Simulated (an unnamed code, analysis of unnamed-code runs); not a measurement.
# AlN (P6_3mc): B_Al, q = +1, part 2 of 2

Wanted: the geometry of B_Al at charge +1 in AlN (P6_3mc), and the states that it brings. We take a cell of 72 host atoms with 1 Al taken out and 1 B put in.

unnamed code; plane-wave PAW DFT, PBE; relaxation and single points of a defect supercell at fixed charge in a uniform background.

So far. Step 3 (Levels and charges at this geometry): Under PBE at the first k-point of a 2×2×2 shifted mesh, the highest filled state is spin up, spread over 45 of 72 atoms, and the lowest empty one, 0.06 eV above it, is spin down, spread over 44 of 72 atoms.

## Step 4: A variation

The first relaxation is repeated from another random start, with a change in its input.

Contents of qp1_M1.try0/input.yaml:

```yaml
crystal:
  lattice:
    - [9.38927087, 9.0e-08, 0.0]
    - [-4.69463551, 8.13134706, 0.0]
    - [0.0, 0.0, 10.03480661]
  atoms:
    - { symbol: Al, position: [0.22222222, 0.11111111, 0.24961769] }
    - { symbol: Al, position: [0.11111111, 0.22222222, 0.49961769] }
    - { symbol: "N", position: [0.22222222, 0.11111111, 0.44038231] }
    - { symbol: "N", position: [0.11111111, 0.22222222, 0.19038231] }
    - { symbol: Al, position: [0.22222222, 0.11111111, 0.74961769] }
    - { symbol: Al, position: [0.11111111, 0.22222222, 0.99961769] }
    - { symbol: "N", position: [0.22222222, 0.11111111, 0.94038231] }
    - { symbol: "N", position: [0.11111111, 0.22222222, 0.69038231] }
    - { symbol: Al, position: [0.22222222, 0.44444444, 0.24961769] }
    - { symbol: Al, position: [0.11111111, 0.55555556, 0.49961769] }
    - { symbol: "N", position: [0.22222222, 0.44444444, 0.44038231] }
    - { symbol: "N", position: [0.11111111, 0.55555556, 0.19038231] }
    - { symbol: Al, position: [0.22222222, 0.44444444, 0.74961769] }
    - { symbol: Al, position: [0.11111111, 0.55555556, 0.99961769] }
    - { symbol: "N", position: [0.22222222, 0.44444444, 0.94038231] }
    - { symbol: "N", position: [0.11111111, 0.55555556, 0.69038231] }
    - { symbol: Al, position: [0.22222222, 0.77777778, 0.24961769] }
    - { symbol: Al, position: [0.11111111, 0.88888889, 0.49961769] }
    - { symbol: "N", position: [0.22222222, 0.77777778, 0.44038231] }
    - { symbol: "N", position: [0.11111111, 0.88888889, 0.19038231] }
    - { symbol: Al, position: [0.22222222, 0.77777778, 0.74961769] }
    - { symbol: Al, position: [0.11111111, 0.88888889, 0.99961769] }
    - { symbol: "N", position: [0.22222222, 0.77777778, 0.94038231] }
    - { symbol: "N", position: [0.11111111, 0.88888889, 0.69038231] }
    - { symbol: Al, position: [0.55555556, 0.11111111, 0.24961769] }
    - { symbol: Al, position: [0.44444444, 0.22222222, 0.49961769] }
    - { symbol: "N", position: [0.55555556, 0.11111111, 0.44038231] }
    - { symbol: "N", position: [0.44444444, 0.22222222, 0.19038231] }
    - { symbol: Al, position: [0.55555556, 0.11111111, 0.74961769] }
    - { symbol: Al, position: [0.44444444, 0.22222222, 0.99961769] }
    - { symbol: "N", position: [0.55555556, 0.11111111, 0.94038231] }
    - { symbol: "N", position: [0.44444444, 0.22222222, 0.69038231] }
    - { symbol: Al, position: [0.55555556, 0.44444444, 0.24961769] }
    - { symbol: B, position: [0.44444444, 0.55555556, 0.49961769] }
    - { symbol: "N", position: [0.55555556, 0.44444444, 0.44038231] }
    - { symbol: "N", position: [0.44444444, 0.55555556, 0.19038231] }
    - { symbol: Al, position: [0.55555556, 0.44444444, 0.74961769] }
    - { symbol: Al, position: [0.44444444, 0.55555556, 0.99961769] }
    - { symbol: "N", position: [0.55555556, 0.44444444, 0.94038231] }
    - { symbol: "N", position: [0.44444444, 0.55555556, 0.69038231] }
    - { symbol: Al, position: [0.55555556, 0.77777778, 0.24961769] }
    - { symbol: Al, position: [0.44444444, 0.88888889, 0.49961769] }
    - { symbol: "N", position: [0.55555556, 0.77777778, 0.44038231] }
    - { symbol: "N", position: [0.44444444, 0.88888889, 0.19038231] }
    - { symbol: Al, position: [0.55555556, 0.77777778, 0.74961769] }
    - { symbol: Al, position: [0.44444444, 0.88888889, 0.99961769] }
    - { symbol: "N", position: [0.55555556, 0.77777778, 0.94038231] }
    - { symbol: "N", position: [0.44444444, 0.88888889, 0.69038231] }
    - { symbol: Al, position: [0.88888889, 0.11111111, 0.24961769] }
    - { symbol: Al, position: [0.77777778, 0.22222222, 0.49961769] }
    - { symbol: "N", position: [0.88888889, 0.11111111, 0.44038231] }
    - { symbol: "N", position: [0.77777778, 0.22222222, 0.19038231] }
    - { symbol: Al, position: [0.88888889, 0.11111111, 0.74961769] }
    - { symbol: Al, position: [0.77777778, 0.22222222, 0.99961769] }
    - { symbol: "N", position: [0.88888889, 0.11111111, 0.94038231] }
    - { symbol: "N", position: [0.77777778, 0.22222222, 0.69038231] }
    - { symbol: Al, position: [0.88888889, 0.44444444, 0.24961769] }
    - { symbol: Al, position: [0.77777778, 0.55555556, 0.49961769] }
    - { symbol: "N", position: [0.88888889, 0.44444444, 0.44038231] }
    - { symbol: "N", position: [0.77777778, 0.55555556, 0.19038231] }
    - { symbol: Al, position: [0.88888889, 0.44444444, 0.74961769] }
    - { symbol: Al, position: [0.77777778, 0.55555556, 0.99961769] }
    - { symbol: "N", position: [0.88888889, 0.44444444, 0.94038231] }
    - { symbol: "N", position: [0.77777778, 0.55555556, 0.69038231] }
    - { symbol: Al, position: [0.88888889, 0.77777778, 0.24961769] }
    - { symbol: Al, position: [0.77777778, 0.88888889, 0.49961769] }
    - { symbol: "N", position: [0.88888889, 0.77777778, 0.44038231] }
    - { symbol: "N", position: [0.77777778, 0.88888889, 0.19038231] }
    - { symbol: Al, position: [0.88888889, 0.77777778, 0.74961769] }
    - { symbol: Al, position: [0.77777778, 0.88888889, 0.99961769] }
    - { symbol: "N", position: [0.88888889, 0.77777778, 0.94038231] }
    - { symbol: "N", position: [0.77777778, 0.88888889, 0.69038231] }
  host:
    repeats: [3, 3, 2]
    atoms:
      - { symbol: Al, position: [0.66666667, 0.33333333, 0.49923537] }
      - { symbol: Al, position: [0.33333333, 0.66666667, 0.99923537] }
      - { symbol: "N", position: [0.66666667, 0.33333333, 0.88076463] }
      - { symbol: "N", position: [0.33333333, 0.66666667, 0.38076463] }
total_charge: 1
basis:
  ecutwfc: 420
  xc_grid: 2
hamiltonian:
  xc: pbe
  pseudopotentials: { kind: paw, paw: { folder: soft_1 } }
kpoints:
  mp_grid: { grid: [1, 1, 1] }
magnetization:
  spin_polarized: true
  initial_magnetization: 1
  spin_locking: { lock_magnetization: hard }
scf:
  occupations: { method: cold, width: 0.2 }
  max_iter: 80
output:
  forces: true
  charged_corrections:
    epsilon: [4.49, 4.49, 4.72]
    static_epsilon: [8.15, 8.15, 9.65]
    defect_position: [0.444444, 0.555556, 0.499618]
relax:
  f_tol: 0.01
  max_steps: 40
  random_displacement: { amplitude: 0.05, seed: 2610 }
```

Launch:

```bash
> dft run input.yaml --threads 4 --pin off --max-ram 7536MiB --backend cpu --events-out ev --progress --plain --runs-dir out
```

The job ended after 44 s (4 threads of Arm Neoverse V2, shared host; peak memory 1.2 GiB).

The run converged with other settings, drawn as a test and not checked for convergence; the results below rest on the first set.

What was changed: wide smearing.

Its energy stands 0.032 eV above that of the sound run, in free energy, which holds the smearing's entropy term.

From the caveats of place-levels on the PBE run of this state at a 2×2×2 shifted mesh, each cut to its opening words:

- charge +1 (1 μB): it parts from the run at its places by a charge that spreads by about 3.9 Å along one vector (1.7 Å or more is wide), by its potential at epsilon [4.49, 4.49, [...]
- charge +1 (1 μB): a band-filling correction moves a carrier to the host's band edge, which changes its energy by -0.297 eV
- charge +1 (1 μB): its sublattices stand up to 0.0071 Å off the host's, which by the two runs' forces adds about +0.02 eV to its energy against the host's, and moves the band [...]
- charge +1 (1 μB): its displacements don't fall off away from the defect: farther atoms stand 0.011 Å off the host's places
- charge +1 (1 μB): its moments are held at its close (magnetization.spin_locking), by a field of 0.004 eV a Bohr magneton, and its energy and levels are of the state that this [...]

## Step 5: Results

```json
{
 "charge": "+1",
 "total moment": "1.00 μB, locked in the input",
 "energy gained in the first finished relaxation of this state as set up": "3.18 eV, from the randomly displaced start",
 "largest displacement from the ideal sites": "0.22 Å",
 "neighbours of B34": "N 1.68, N 1.68, N 1.68, N 1.68, Al 3.00, Al 3.00, Al 3.00, Al 3.06, Al 3.06, Al 3.06 Å",
 "move of B34 off its site": "0.02 Å",
 "highest filled state at the first k-point": "spin up, spread over 45 of 72 atoms",
 "lowest empty state at the first k-point": "0.06 eV above it, spin down, spread over 44 of 72 atoms"
}
```

**Reading.** At charge +1 the cell relaxes by 3.18 eV from its start (a figure that depends in part on that start) in its first finished relaxation; after the last one (PBE) atoms stand up to 0.22 Å from the ideal sites; at the first k-point the highest filled state is spread over 45 of 72 atoms and the lowest empty one lies 0.06 eV above it. place-levels (PBE) holds charge +1 at 1 μB, and puts (+1/0) at -0.03 eV (with band filling) above the valence top, with a gap of 4.02 eV. The energy fell by 3.180 eV from the randomly displaced start; against the sites as typed, N35 ends farthest off, by 0.22 Å, once the mean shift is taken out. Against a neutral run at the same places, place-levels reads the difference in charge as wide (3.86 Å where it is widest against the cell, wide from 1.74 Å); the carrier so read can be that of either run. Under PBE at a 2×2×2 shifted mesh, the place-levels run that reads this state adds a band-filling term of -0.30 eV, which it does where it finds carriers beyond a band edge of the host. Under PBE the spin or a carrier reads as spread out; as far as it is, those hyperfine couplings shrink as the cell grows and aren't those of a centre alone. Limits: PBE makes the gap too small and tends to spread out bound carriers; force components of up to 0.16 eV/Å remain in a run at the final settings.

[Logs are printed without paths, hosts, clocks, repeated set-up lines and the standing remarks that a program may print on its own settings, such as how far it seeks lower states.]

[Hosts, paths, dates, database ids (printed as entryN), source tags and the programs' standing remarks are cut or masked in the printed files.]

[A defect's name tells the site on which it was built; relaxed atoms can leave that site.]

[For some hosts the program warned that the k-mesh of the response run may be too coarse for force constants and the static dielectric constant; such warnings are not shown here.]
